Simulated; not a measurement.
Related calculations, starting from LiTaO3 (R3c).

```yaml
crystal:
  lattice:
    - [2.57700, 1.48783, 4.59433]
    - [-2.57700, 1.48783, 4.59433]
    - [0.00000, -2.97566, 4.59433]
  atoms:
    - { symbol: Li, position: [0.28080, 0.28080, 0.28080] }
    - { symbol: Li, position: [0.78080, 0.78080, 0.78080] }
    - { symbol: Ta, position: [0.00090, 0.00090, 0.00090] }
    - { symbol: Ta, position: [0.50090, 0.50090, 0.50090] }
    - { symbol: O, position: [0.11927, 0.36370, 0.72643] }
    - { symbol: O, position: [0.72643, 0.11927, 0.36370] }
    - { symbol: O, position: [0.36370, 0.72643, 0.11927] }
    - { symbol: O, position: [0.22643, 0.86370, 0.61927] }
    - { symbol: O, position: [0.86370, 0.61927, 0.22643] }
    - { symbol: O, position: [0.61927, 0.22643, 0.86370] }
```

The cell and positions come from the Crystallography Open Database and are kept as given unless a step says otherwise. Spin-orbit coupling is left out unless a run names it.

Gaps on one mesh (4×4×4 mesh, 440 empty bands, screening to 150 eV, PAW set soft_1 files) as the start is changed. Program: an electronic-structure code.

| run | exact-exchange fraction | start gap (eV) | G0W0 gap (eV) |
| --- | --- | --- | --- |
| PBE | 0 | 3.941 | 5.444 |
| PBE with 10 % screened exact exchange | 0.1 | 4.523 | 5.697 |
| PBE with 30 % screened exact exchange | 0.3 | 5.770 | 6.171 |
| PBE with 35 % screened exact exchange | 0.35 | 6.098 | 6.283 |
| PBE with 75 % screened exact exchange | 0.75 | 8.935 | 7.108 |

Question: Fit the last column against the exact-exchange fraction by a straight line and predict the withheld run, PBE with 20 % screened exact exchange (exact-exchange fraction = 0.2). How good is the prediction?

Least squares: the means are x = 0.3 and y = 6.141 eV; Σ(x − x̄)(y − ȳ) = 0.7398 and Σ(x − x̄)² = 0.335, so the slope is 2.208.

G0W0: 5.478 +2.2083 x eV, with an r.m.s. residual of 0.028 eV. It predicts 5.920 eV; the run gave 5.939 eV, a miss of +0.019 eV, 1 % of the range of the series. The prediction is good.

The start's gap rises by 6.68 eV per unit and the G0W0 gap by 2.21 eV, 33 % of it: G0W0 removes part of the dependence on its start, not all.

Limits: not at the basis limit; no spin-orbit coupling.

Measured cost of this study's runs, whether or not they are used above (G0W0, LiTaO3, 10 atoms, k-mesh 4×4×4, cutoff 420 eV, 440 empty bands, screening cutoff 150 eV, contour deformation), all on 1 × NVIDIA H100 80GB HBM3 (shared by up to 6 runs) with 2 threads of AMD EPYC 7R13 (Zen 3), shared host:

| level | runs | wall time |
| --- | --- | --- |
| PBE | 1 | 43 s |
| screened hybrid | 5 | 94 s to 2 min each |

[Paths, hosts, dates, memory and timing lines, banners, echoed tables and standing remarks are left out of the program output.]

[Logs are printed without paths, hosts, clocks, repeated set-up lines and the standing remarks that a program may print on its own settings, such as how far it seeks lower states.]

[Runs of the session that timed out or met a known fault of the program may be left out.]

[Cells called generated may have been cut or substituted from an entry of the Crystallography Open Database or the Materials Project.]

[Hosts, paths, dates, database ids (printed as entryN), source tags and the programs' standing remarks are cut or masked in the printed files.]
